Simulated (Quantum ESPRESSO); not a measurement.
# MoP (P-6m2): coupling and resistivity with EPW

Wanted: λ, Tc and ρ(T) of MoP (P-6m2) from Quantum ESPRESSO and EPW.

Program: Quantum ESPRESSO 7.5. Level of theory: DFT LDA, scalar-relativistic, plane waves, PseudoDojo 0.4.1 norm-conserving pseudopotentials. Results are calculated unless marked as measured.

**Measured values to reproduce.**

For MoP (single crystal grown by chemical vapor transport), “Extremely high conductivity observed in the triple point topological metal MoP” (2019, pmc:6554310) gives, by specific heat: Sommerfeld coefficient γ (electronic specific heat coefficient) 2.37 mJ/(mol K²).

### Step 1. Set-up

Symmetry: P-6m2, No. 187, hexagonal system. Conventional cell: a = 3.223 Å, b = 3.223 Å, c = 3.191 Å, α = 90.00°, β = 90.00°, γ = 120.00°. Mo has 6 P at 2.45 Å nearest. P has 6 Mo at 2.45 Å nearest. Farther neighbours are not listed.

Structure file:

```cif
data_structure
_symmetry_space_group_name_H-M 'P-6m2'
_symmetry_Int_Tables_number 187
_cell_length_a 3.2230
_cell_length_b 3.2230
_cell_length_c 3.1910
_cell_angle_alpha 90.000
_cell_angle_beta 90.000
_cell_angle_gamma 120.000
_cell_volume 28.71
loop_
_atom_site_label
_atom_site_type_symbol
_atom_site_symmetry_multiplicity
_atom_site_Wyckoff_symbol
_atom_site_fract_x
_atom_site_fract_y
_atom_site_fract_z
_atom_site_occupancy
Mo1 Mo 1 a 0.00000 0.00000 0.00000 1
P1 P 1 d 0.33333 0.66667 0.50000 1
```

### Step 2. Relaxation

The cell is relaxed under the functional used for all that follows.

The input, relax.in:

```
&control
   calculation = 'vc-relax'
   prefix = 'x'
   outdir = './tmp'
   pseudo_dir = './pseudo'
   tprnfor = .true.
   tstress = .true.
   etot_conv_thr = 1.0d-05
   forc_conv_thr = 4.0d-04
/
&system
   ibrav = 0
   nat = 2
   ntyp = 2
   ecutwfc = 80.0
   occupations = 'smearing'
   smearing = 'mv'
   degauss = 0.02
/
&electrons
   conv_thr = 1.0d-11
/
&ions
/
&cell
   press_conv_thr = 0.4
/
ATOMIC_SPECIES
 Mo     95.9500  Mo.upf
 P      30.9738  P.upf
CELL_PARAMETERS angstrom
     3.223000000    0.000000000    0.000000000
    -1.611500000    2.791199876    0.000000000
     0.000000000    0.000000000    3.191000000
ATOMIC_POSITIONS crystal
 Mo     0.000000000   0.000000000   0.000000000
 P      0.333333333   0.666666667   0.500000000
K_POINTS automatic
 8 8 9 0 0 0
```

Run with:

```sh
$ OMP_NUM_THREADS=1 mpirun -n 8 pw.x -nk 8 -in relax.in > relax.out
```

Log:

```text
Program PWSCF v.7.5

     This program is part of the open-source Quantum ESPRESSO suite
     for quantum simulation of materials; please cite
         "P. Giannozzi et al., J. Phys.:Condens. Matter 21 395502 (2009);
         "P. Giannozzi et al., J. Phys.:Condens. Matter 29 465901 (2017);
         "P. Giannozzi et al., J. Chem. Phys. 152 154105 (2020);
     in publications or presentations arising from this work. More details at

     Message from routine setup:
     using ibrav=0 with symmetry is DISCOURAGED, use correct ibrav instead

     G-vector sticks info
     --------------------
     sticks:   dense  smooth     PW     G-vecs:    dense   smooth      PW
     Sum         823     823    241                18737    18737    3019

     Using Slab Decomposition

     bravais-lattice index     =            0
     lattice parameter (alat)  =       6.0906  a.u.
     unit-cell volume          =     193.7201 (a.u.)^3
     number of atoms/cell      =            2
     number of atomic types    =            2
     number of electrons       =        19.00
     number of Kohn-Sham states=           14
     kinetic-energy cutoff     =      80.0000  Ry
     charge density cutoff     =     320.0000  Ry
     scf convergence threshold =      1.0E-11
     mixing beta               =       0.7000
     number of iterations used =            8  plain     mixing
     energy convergence thresh.=      1.0E-05
     force convergence thresh. =      4.0E-04
     press convergence thresh. =      4.0E-01
     Exchange-correlation= SLA  PW   NOGX NOGC
                           (   1   4   0   0   0   0   0)
     nstep                     =           50

     celldm(1)=   6.090587  celldm(2)=   0.000000  celldm(3)=   0.000000
     celldm(4)=   0.000000  celldm(5)=   0.000000  celldm(6)=   0.000000

     crystal axes: (cart. coord. in units of alat)
               a(1) = (   1.000000   0.000000   0.000000 )
               a(2) = (  -0.500000   0.866025   0.000000 )
               a(3) = (   0.000000   0.000000   0.990071 )
[...]
number of k points=    50  Marzari-Vanderbilt smearing, width (Ry)=  0.0200
     estimated scf accuracy    <       0.24047481 Ry
     estimated scf accuracy    <       0.50445895 Ry
     estimated scf accuracy    <       0.00286034 Ry
     estimated scf accuracy    <       0.00004995 Ry
     estimated scf accuracy    <       0.00000148 Ry
     estimated scf accuracy    <       0.00000003 Ry
     estimated scf accuracy    <          4.9E-09 Ry
     estimated scf accuracy    <          1.1E-10 Ry
     estimated scf accuracy    <          4.6E-11 Ry
     number of k points=    50  Marzari-Vanderbilt smearing, width (Ry)=  0.0200
     estimated scf accuracy    <       0.25422692 Ry
     estimated scf accuracy    <       0.54369858 Ry
     estimated scf accuracy    <       0.00156907 Ry
     estimated scf accuracy    <       0.00015647 Ry
     estimated scf accuracy    <       0.00000544 Ry
     estimated scf accuracy    <       0.00000029 Ry
     estimated scf accuracy    <       0.00000004 Ry
     estimated scf accuracy    <          2.4E-10 Ry
     estimated scf accuracy    <          3.1E-11 Ry
     the Fermi energy is    17.8357 ev
!    total energy              =    -154.76475337 Ry
     estimated scf accuracy    <          4.9E-14 Ry
     convergence has been achieved in  10 iterations
          total   stress  (Ry/bohr**3)                   (kbar)     P=       -0.11
   JOB DONE.
```

Elapsed: 18 s, on 8 MPI ranks of Arm Neoverse V2, shared host.

This step gave:

```
free energy     : -2105.6817 eV
pressure        : -0.01167 GPa
volume per atom : 13.91 Å³/atom
```

The volume ends at 13.91 Å³ an atom, -3.1 % from the start.

### Step 3. Ground state

Linear response needs a tightly converged ground state.

The input, scf.in:

```
&control
   calculation = 'scf'
   prefix = 'x'
   outdir = './tmp'
   pseudo_dir = './pseudo'
   tprnfor = .true.
   tstress = .true.
/
&system
   ibrav = 0
   nat = 2
   ntyp = 2
   ecutwfc = 80.0
   occupations = 'smearing'
   smearing = 'mv'
   degauss = 0.02
/
&electrons
   conv_thr = 1.0d-12
/
ATOMIC_SPECIES
 Mo     95.9500  Mo.upf
 P      30.9738  P.upf
CELL_PARAMETERS angstrom
     3.187484500    0.000000000    0.000000000
    -1.593742200    2.760442500    0.000000000
     0.000000000    0.000000000    3.161267100
ATOMIC_POSITIONS crystal
 Mo     0.000000000   0.000000000   0.000000000
 P      0.333333300   0.666666700   0.500000000
K_POINTS automatic
 8 8 9 0 0 0
```

Run with:

```sh
$ OMP_NUM_THREADS=1 mpirun -n 8 pw.x -nk 8 -in scf.in > scf.out
```

Log:

```text
[banner, memory and clock lines left out]
[...]
number of Kohn-Sham states=           14
     number of k points=    50  Marzari-Vanderbilt smearing, width (Ry)=  0.0200
     estimated scf accuracy    <       0.22727880 Ry
     estimated scf accuracy    <       0.43216570 Ry
     estimated scf accuracy    <       0.00244607 Ry
     estimated scf accuracy    <       0.00004851 Ry
     estimated scf accuracy    <       0.00000154 Ry
     estimated scf accuracy    <       0.00000004 Ry
     estimated scf accuracy    <          3.3E-09 Ry
     estimated scf accuracy    <          3.8E-10 Ry
     estimated scf accuracy    <          3.4E-11 Ry
     estimated scf accuracy    <          1.1E-12 Ry
     the Fermi energy is    17.8357 ev
!    total energy              =    -154.76475341 Ry
     estimated scf accuracy    <          7.6E-14 Ry
     convergence has been achieved in  11 iterations
          total   stress  (Ry/bohr**3)                   (kbar)     P=       -0.11
```

Run time: 4.4 s. Hardware: 8 MPI ranks; 34 s of CPU time.

Numbers from this step:

* Fermi energy: 17.84 eV

The Fermi level lies at 17.84 eV and the pressure is -0.012 GPa.

(Part 1 of 5 ends here.)

[The logs of pw.x and epw.x are selected lines.]

[Logs are printed without paths, hosts, clocks, repeated set-up lines and the standing remarks that a program may print on its own settings, such as how far it seeks lower states.]

[Hosts, paths, dates, database ids (printed as entryN), source tags and the programs' standing remarks are cut or masked in the printed files.]
